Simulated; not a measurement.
# ZrO2 (Cubic zirconia, Fm-3m): top mode with the field, highest of q along x, y and z against volume, fitted and tested on a withheld row

The database entry behind the starting cell differs from later determinations by our own check (about 0.5 % short), so it need not match the best structure at ambient conditions.

System: ZrO2 (Cubic zirconia, Fm-3m), 2 O and 1 Zr in the cell. From the study “Phonons of ZrO2 (Cubic zirconia, Fm-3m) against volume”.

Method: DFT LDA, scalar-relativistic, plane waves, PAW; PAW set soft_1. Settings shared by all rows: cutoff 420 eV, 8×8×8 k-mesh. These are harmonic frequencies at zero temperature: anharmonic shifts, linewidths and thermal expansion are left out. The PAW files were made for PBE; the program adapts parts of them to the functional of the run, but their partial waves stay those of PBE, an approximation that was not tested in this session. Only the zone centre was solved, so an instability at another wavevector cannot show here.

Each row is one cell with its response, relaxed at fixed volume as far as symmetry leaves anything free; energies are extrapolated to zero smearing, and E0 is that at rest; shape and atoms are relaxed in each cell where symmetry leaves them free.

The table, with one value held back:

```csv
volume (Å³/atom),"top mode with the field, highest of q along x, y and z (cm⁻¹)"
9.5247,751.0
9.7364,732.3
9.948,714.3
10.16,697.0
10.371,680.2
10.477,?
10.583,664.0
10.795,648.3
11.006,633.2
11.218,618.5
```

Q: Choose a law, fit it, and give the withheld top mode with the field, highest of q along x, y and z (volume = 10.477 Å³/atom).

**Law.** A mode with a constant Grüneisen parameter γ obeys ln ω = const − γ ln V, a straight line in u = ln(V/10.477). In symbols, ln ω = c0 + c1 u, with top mode with the field, highest of q along x, y and z in cm⁻¹.

**Fit.** Least squares on 9 rows: the means are -0.0115273 for u and 6.52321 for ln ω; the sums about the means are Sxx = 0.025083 and Sxy = -0.0297471. So c1 = Sxy/Sxx = -1.1859 and c0 = 6.52321 − c1 × (-0.0115273) = 6.50954.

```csv
volume (Å³/atom),u,ln ω,computed,fit,computed − fit
9.5247,-0.095294,6.6214,751.0,751.86,-0.86
9.7364,-0.073311,6.5962,732.3,732.51,-0.21
9.948,-0.051811,6.5713,714.3,714.07,0.23
10.16,-0.030724,6.5468,697.0,696.44,0.56
10.371,-0.010169,6.5224,680.2,679.66,0.54
10.583,0.010067,6.4983,664.0,663.55,0.45
10.795,0.029901,6.4744,648.3,648.12,0.18
11.006,0.049258,6.4508,633.2,633.41,-0.21
11.218,0.068337,6.4273,618.5,619.24,-0.74
```

The slope gives γ = −c1 = 1.19: the frequency falls as the cell expands.

**Prediction.** At volume = 10.477 Å³/atom, u = 0, the fit gives ln ω = 6.5095, so the law predicts 671.52 cm⁻¹. The computed value is 672.0 cm⁻¹, 0.48 above the prediction (0.1 % of it). The row lies between fitted rows, so this is an interpolation.

Measured cost of this study's runs, whether or not they are used above (LDA, ZrO2, 3 atoms, k-mesh 8×8×8, cutoff 420 eV), all on 4 threads of Arm Neoverse N1, shared host:

| run | runs | wall time |
| --- | --- | --- |
| cell relaxation | 2 | 1.2 to 3.7 s each |
| DFPT phonons and Raman tensors | 1 | 2.3 min |
| SCF | 9 | 0.62 to 0.67 s each |
| DFPT phonons | 9 | 9.9 to 20 s each |

[Logs are printed without paths, hosts, clocks, repeated set-up lines and the standing remarks that a program may print on its own settings, such as how far it seeks lower states.]

[Hosts, paths, dates, database ids (printed as entryN), source tags and the programs' standing remarks are cut or masked in the printed files.]
